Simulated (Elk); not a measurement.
**Magnetic state of Mn3GaC from several starts**

Does Mn3GaC prefer parallel or opposed moments, or none?

Calculated with Elk 11.2.3 (patched build); PBE; all-electron APW+lo, Dirac cores, scalar-relativistic bands.

### Step 1. Starting point

The structure is cubic, space group Pm-3m (No. 221). Conventional cell: a = 3.896 Å, b = 3.896 Å, c = 3.896 Å, α = 90.00°, β = 90.00°, γ = 90.00°. Mn has 2 C at 1.95 Å and 4 Ga at 2.75 Å and 8 Mn at 2.75 Å nearest. Nearest to Ga lie 12 Mn at 2.75 Å. Nearest to C lie 6 Mn at 1.95 Å. Farther neighbours are not listed.

### Step 2. Run 1 (ferro +++)

The parallel start comes first: it fits the smallest cell, keeps the most symmetry and shows whether parallel moments form.

The last three numbers of an atom's line are a seed field in its sphere. It points against the wanted moment and shrinks by the factor reducebf each loop.

elk.in reads:

```
tasks
  0
  33
  73

xctype
  20

rgkmax
  7.0

nempty
  12

swidth
  0.001837

reducebf
  0.5

epsengy
  1e-05

maxscl
  100

lmaxi
  3

spinpol
  .true.

sppath
  './'

avec
  7.36237298154 0.00000000000 0.00000000000
  0.00000000000 7.36237298154 0.00000000000
  0.00000000000 0.00000000000 7.36237298154

atoms
  3
  'Mn.in'
  3
  0.0000000000 0.5000000000 0.5000000000   0.000000 0.000000 -0.175000
  0.5000000000 0.0000000000 0.5000000000   0.000000 0.000000 -0.175000
  0.5000000000 0.5000000000 0.0000000000   0.000000 0.000000 -0.175000
  'Ga.in'
  1
  0.0000000000 0.0000000000 0.0000000000   0.000000 0.000000 0.000000
  'C.in'
  1
  0.5000000000 0.5000000000 0.5000000000   0.000000 0.000000 0.000000

ngridk
  8 8 8

plot3d
  0 0 0
  1 0 0
  0 1 0
  0 0 1
  20 20 20
```

The run is started by

```console
OMP_NUM_THREADS=4 elk
```

Numbers of over 12 decimals in the logs are rounded to 6 here.

The log of the run:

```text
Warning(linengy): could not find 1 linearisation energies in s.c. loop 4
Warning(linengy): could not find 1 linearisation energies in s.c. loop 5
Warning(linengy): could not find 1 linearisation energies in s.c. loop 6
Warning(linengy): could not find 1 linearisation energies in s.c. loop 7
Warning(linengy): could not find 1 linearisation energies in s.c. loop 8
Warning(linengy): could not find 1 linearisation energies in s.c. loop 9
Warning(linengy): could not find 1 linearisation energies in s.c. loop 10
Warning(linengy): could not find 1 linearisation energies in s.c. loop 11
Warning(linengy): could not find 1 linearisation energies in s.c. loop 12
Warning(linengy): could not find 1 linearisation energies in s.c. loop 13
Warning(linengy): could not find 1 linearisation energies in s.c. loop 14
Warning(linengy): could not find 1 linearisation energies in s.c. loop 15
Warning(linengy): could not find 1 linearisation energies in s.c. loop 16
Warning(linengy): could not find 1 linearisation energies in s.c. loop 17
Warning(linengy): could not find 1 linearisation energies in s.c. loop 18
Warning(linengy): could not find 1 linearisation energies in s.c. loop 19
Warning(linengy): could not find 1 linearisation energies in s.c. loop 20
Warning(linengy): could not find 1 linearisation energies in s.c. loop 21
Warning(linengy): could not find 1 linearisation energies in s.c. loop 22
Warning(linengy): could not find 1 linearisation energies in s.c. loop 23
Warning(linengy): could not find 1 linearisation energies in s.c. loop 24
Warning(linengy): could not find 1 linearisation energies in s.c. loop 25
Warning(linengy): could not find 1 linearisation energies in s.c. loop 26
Warning(linengy): could not find 1 linearisation energies in s.c. loop 27
Warning(linengy): could not find 1 linearisation energies in s.c. loop 28
Warning(linengy): could not find 1 linearisation energies in s.c. loop 29
Warning(gndstate): core states of species 2 leak from the muffin-tin :   0.7515900667E-03

--- INFO.OUT ---
┌─────────────────────────┐
│ Elk code version 11.2.3 │
└─────────────────────────┘

All units are atomic (Hartree, Bohr, etc.)

┌─────────────────────────────────────────────────┐
│ Ground-state run starting from atomic densities │
└─────────────────────────────────────────────────┘

Lattice vectors :
   7.362372982       0.000000000       0.000000000
   0.000000000       7.362372982       0.000000000
   0.000000000       0.000000000       7.362372982

Reciprocal lattice vectors :
  0.8534185001       0.000000000       0.000000000
   0.000000000      0.8534185001       0.000000000
   0.000000000       0.000000000      0.8534185001

Unit cell volume      :    399.0740107
Brillouin zone volume :   0.6215644386

Muffin-tin inner radius fraction :   0.1000000000E-01

Nuclei treated as point charges

Species : 1 (Mn)
 parameters loaded from : Mn.in
 name : manganese
 nuclear charge    :   -25.00000000
 electronic charge :    25.00000000
 atomic mass :    100145.9370
 muffin-tin radius :    2.074963709
 number of radial points in muffin-tin :    993
 inner part over the whole radius :   0.9916203052E-02
 number on inner part of muffin-tin    :    697
 approximate nuclear radius :   0.7074591925E-04
 number of mesh points to nuclear radius :    333
 atomic positions (lattice), magnetic fields (Cartesian) :
  1 :   0.00000000  0.50000000  0.50000000    0.00000000  0.00000000 -0.17500000
  2 :   0.50000000  0.00000000  0.50000000    0.00000000  0.00000000 -0.17500000
  3 :   0.50000000  0.50000000  0.00000000    0.00000000  0.00000000 -0.17500000

Species : 2 (Ga)
 parameters loaded from : Ga.in
 name : gallium
 nuclear charge    :   -31.00000000
 electronic charge :    31.00000000
 atomic mass :    127097.2539
 muffin-tin radius :    2.400000000
 number of radial points in muffin-tin :    993
 inner part over the whole radius :   0.9952882137E-02
 number on inner part of muffin-tin    :    702
 approximate nuclear radius :   0.7562051033E-04
 number of mesh points to nuclear radius :    339
 atomic positions (lattice), magnetic fields (Cartesian) :
  1 :   0.00000000  0.00000000  0.00000000    0.00000000  0.00000000  0.00000000

Species : 3 (C)
 parameters loaded from : C.in
 name : carbon
 nuclear charge    :   -6.000000000
 electronic charge :    6.000000000
 atomic mass :    21894.16674
 muffin-tin radius :    1.556222782
 number of radial points in muffin-tin :    593
 inner part over the whole radius :   0.9886217448E-02
 number on inner part of muffin-tin    :    404
 approximate nuclear radius :   0.4747601631E-04
 number of mesh points to nuclear radius :    167
 atomic positions (lattice), magnetic fields (Cartesian) :
  1 :   0.50000000  0.50000000  0.50000000    0.00000000  0.00000000  0.00000000

Total number of atoms per unit cell :    5
Total muffin-tin volume :    185.9572167
 ratio of muffin-tin to unit cell volume :   0.4659717538

Spin treatment :
 spin-polarised
 global magnetic field (Cartesian) :    0.000000000       0.000000000       0.000000000
 collinear magnetisation in z-direction

Number of Bravais lattice symmetries :   48
Number of crystal symmetries         :   48
Crystal has inversion symmetry
Real symmetric eigensolver will be used

k-point grid :      8     8     8
k-point offset :    0.000000000       0.000000000       0.000000000
k-point set is reduced with full crystal symmetry group
Total number of k-points :       35

Muffin-tin radius times maximum |G+k| :    7.000000000
 using average radius
Maximum |G+k| for APW functions       :    3.437737787
Maximum (1/2)|G+k|²                   :    5.909020547
Maximum |G| for potential and density :    12.00000000
Constant for pseudocharge density :    7
 order of it for each species :   14  14  14
 order of it for pair densities of each species (exact exchange by exxq0 0: 14) :   10  14   4
Radial integration step length :    1

G-vector grid sizes :     30    30    30
Number of G-vectors :    11633

Maximum angular momentum used for
 APW functions            :    8
 outer part of muffin-tin :    6
 inner part of muffin-tin :    3

Total nuclear charge    :   -112.0000000
Total core charge       :    50.00000000
Total valence charge    :    62.00000000
Total excess charge     :    0.000000000
Total electronic charge :    112.0000000

Effective Wigner radius, rₛ :   0.9475066599

Number of empty states         :     60
Total number of valence states :    184
Total number of core states    :     50

Third-order local-orbitals added for an l without core states : T
Total number of local-orbitals :     96

Exchange-correlation functional :     20     0     0
 Perdew-Burke-Ernzerhof, Phys. Rev. Lett. 77, 3865 (1996)
[...]
atom 3                    :    2.232738503
  species : 2 (Ga)
   atom 1                    :  -0.9646035347E-01
  species : 3 (C)
   atom 1                    :  -0.7203509187E-01
 total in muffin-tins        :    6.529720062
 total moment                :    6.763067142

┌─────────────────┐
│ Loop number : 2 │
└─────────────────┘

Energies :
 Fermi                       :     0.244615
 sum of occupied eigenvalues :     -3154.6005232439
 electron kinetic            :      5530.5001079078
 core electron kinetic       :      5040.9177960419
 Coulomb                     :     -10755.073446186
 Coulomb potential           :     -8380.9647754493
 nuclear-nuclear             :     -911.83634115141
 electron-nuclear            :     -11334.209848136
 Hartree                     :      1490.9727431012
 Madelung                    :     -6564.5910584615
 xc potential                :     -303.83941389582
 xc effective B-field        :    -0.311175
 external B-field            :      0.000000
 exchange                    :     -232.62745131398
 correlation                 :     -5.167055
 electron entropic           :    -0.19607744901283E-02
 total energy                :     -5462.3698057558
 (external B-field energy excluded from total)

Density of states at Fermi energy :    185.9818548
 (states/Hartree/unit cell)

Estimated indirect band gap :   0.6281694433E-04
 from k-point 25 to k-point 15
Estimated direct band gap   :   0.9024193933E-03
 at k-point 16

Charges :
 core                        :    50.00000000
 valence                     :    62.00000000
 interstitial                :    8.035041598
 muffin-tins (core leakage)
  species : 1 (Mn)
   atom 1                    :    23.06260634     ( -0.2161286385E-06)
   atom 2                    :    23.06260634     ( -0.2161286385E-06)
   atom 3                    :    23.06260634     ( -0.2161286385E-06)
  species : 2 (Ga)
   atom 1                    :    29.34698378     (  0.8105499724E-03)
  species : 3 (C)
   atom 1                    :    5.430155617     (  0.3054695811E-04)
 total in muffin-tins        :    103.9649584
 total calculated charge     :    111.9988355
 total charge                :    112.0000000
 error                       :   0.1164522983E-02

Moments :
 interstitial                :   0.2305463969
 muffin-tins
  species : 1 (Mn)
   atom 1                    :    2.229636741
   atom 2                    :    2.229636741
   atom 3                    :    2.229636741
  species : 2 (Ga)
   atom 1                    :  -0.9728817504E-01
  species : 3 (C)
   atom 1                    :  -0.7419059702E-01
 total in muffin-tins        :    6.517431452
 total moment                :    6.747977849

RMS change in Kohn-Sham potential (target) :    5.492412003     (  0.1000000000E-05)
Absolute change in total energy (target)   :    3.184514450     (  0.1000000000E-04)

[... loops 3 to 27 left out ...]

┌──────────────────┐
│ Loop number : 28 │
└──────────────────┘

Energies :
 Fermi                       :     0.341457
 sum of occupied eigenvalues :     -3146.7020810016
 electron kinetic            :      5539.6118778525
 core electron kinetic       :      5042.3907378470
 Coulomb                     :     -10759.792882401
 Coulomb potential           :     -8377.3244986235
 nuclear-nuclear             :     -911.83634115141
 electron-nuclear            :     -11347.254420044
 Hartree                     :      1499.2978787949
 Madelung                    :     -6571.1306330890
 xc potential                :     -308.81633918815
 xc effective B-field        :    -0.173121
 external B-field            :      0.000000
 exchange                    :     -232.81973407935
 correlation                 :     -5.187841
 electron entropic           :    -0.16711949641354E-02
 total energy                :     -5458.1902509811
 (external B-field energy excluded from total)

Density of states at Fermi energy :    151.2498858
 (states/Hartree/unit cell)

Estimated indirect band gap :   0.2258677433E-03
 from k-point 21 to k-point 19
Estimated direct band gap   :   0.8327549659E-03
 at k-point 10

Charges :
 core                        :    50.00000000
 valence                     :    62.00000000
 interstitial                :    8.069415550
 muffin-tins (core leakage)
  species : 1 (Mn)
   atom 1                    :    23.18903215     ( -0.2161351009E-06)
   atom 2                    :    23.18903215     ( -0.2161351009E-06)
   atom 3                    :    23.18903215     ( -0.2161351009E-06)
  species : 2 (Ga)
   atom 1                    :    29.69400367     (  0.7515900645E-03)
  species : 3 (C)
   atom 1                    :    4.669484339     (  0.3101684536E-04)
 total in muffin-tins        :    103.9305845
 total calculated charge     :    111.9989478
 total charge                :    112.0000000
 error                       :   0.1052168434E-02

Moments :
 interstitial                :   0.1517954464
 muffin-tins
  species : 1 (Mn)
   atom 1                    :    1.607407586
   atom 2                    :    1.607407586
   atom 3                    :    1.607407586
  species : 2 (Ga)
   atom 1                    :  -0.1078692267
  species : 3 (C)
   atom 1                    :  -0.1281703168
 total in muffin-tins        :    4.586183214
 total moment                :    4.737978660

RMS change in Kohn-Sham potential (target) :   0.1119134825E-07 (  0.1000000000E-05)
Absolute change in total energy (target)   :   0.6007971933E-05 (  0.1000000000E-04)

Convergence targets achieved

┌──────────────────┐
│ Loop number : 29 │
└──────────────────┘

Energies :
 Fermi                       :     0.341457
 sum of occupied eigenvalues :     -3146.7020777446
 electron kinetic            :      5539.6118822143
 core electron kinetic       :      5042.3907398497
 Coulomb                     :     -10759.792883071
 Coulomb potential           :     -8377.3244964631
 nuclear-nuclear             :     -911.83634115141
 electron-nuclear            :     -11347.254423599
 Hartree                     :      1499.2978816789
 Madelung                    :     -6571.1306348397
 xc potential                :     -308.81634209004
 xc effective B-field        :    -0.173121
 external B-field            :      0.000000
 exchange                    :     -232.81973464367
 correlation                 :     -5.187841
 electron entropic           :    -0.16712012176172E-02
 total energy                :     -5458.1902478162
 (external B-field energy excluded from total)

Density of states at Fermi energy :    151.2504636
 (states/Hartree/unit cell)

Estimated indirect band gap :   0.2260119899E-03
 from k-point 21 to k-point 19
Estimated direct band gap   :   0.8329173943E-03
 at k-point 10

Charges :
 core                        :    50.00000000
 valence                     :    62.00000000
 interstitial                :    8.069415331
 muffin-tins (core leakage)
  species : 1 (Mn)
   atom 1                    :    23.18903219     ( -0.2161351595E-06)
   atom 2                    :    23.18903219     ( -0.2161351595E-06)
   atom 3                    :    23.18903219     ( -0.2161351595E-06)
  species : 2 (Ga)
   atom 1                    :    29.69400374     (  0.7515900667E-03)
  species : 3 (C)
   atom 1                    :    4.669484360     (  0.3101684552E-04)
 total in muffin-tins        :    103.9305847
 total calculated charge     :    111.9989478
 total charge                :    112.0000000
 error                       :   0.1052168406E-02

Moments :
 interstitial                :   0.1517957717
 muffin-tins
  species : 1 (Mn)
   atom 1                    :    1.607411369
   atom 2                    :    1.607411369
   atom 3                    :    1.607411369
  species : 2 (Ga)
   atom 1                    :  -0.1078695430
  species : 3 (C)
   atom 1                    :  -0.1281706513
 total in muffin-tins        :    4.586193914
 total moment                :    4.737989685

┌──────────────────────────────┐
│ Self-consistent loop stopped │
└──────────────────────────────┘

Warning : core states of species 2 leak from the muffin-tin :   0.7515900667E-03

Wrote STATE.OUT
```

Elapsed: 3.1 min, on 4 threads of AMD EPYC 9R45, shared host; peak memory 0.44 GiB.

Spin moment in the muffin-tin sphere by atom:

```tsv
atom	spin moment in the muffin-tin sphere (μB)
Mn1	1.61
Mn2	1.61
Mn3	1.61
Ga4	-0.11
C5	-0.13
```

Numbers from this step:

| Item | Value |
| --- | --- |
| density of states at the Fermi level | 5.558 states/eV/cell |
| moment between the spheres | 0.1518 μB |
| magnetization | 4.738 μB |
| final state | ferromagnetic |

After 29 cycles the largest moment stands at 1.61 μB.

(Continued in part 2 of 2.)

[Logs and program files are shortened in this print: banners, set-up blocks, solver, clock and traceback lines can be left out without a mark of their own.]

[Logs are printed without paths, hosts, clocks, repeated set-up lines and the standing remarks that a program may print on its own settings, such as how far it seeks lower states.]

[Hosts, paths, dates, database ids (printed as entryN), source tags and the programs' standing remarks are cut or masked in the printed files.]

[Where a cell is said to come from a database of computed structures, the database is the Materials Project.]
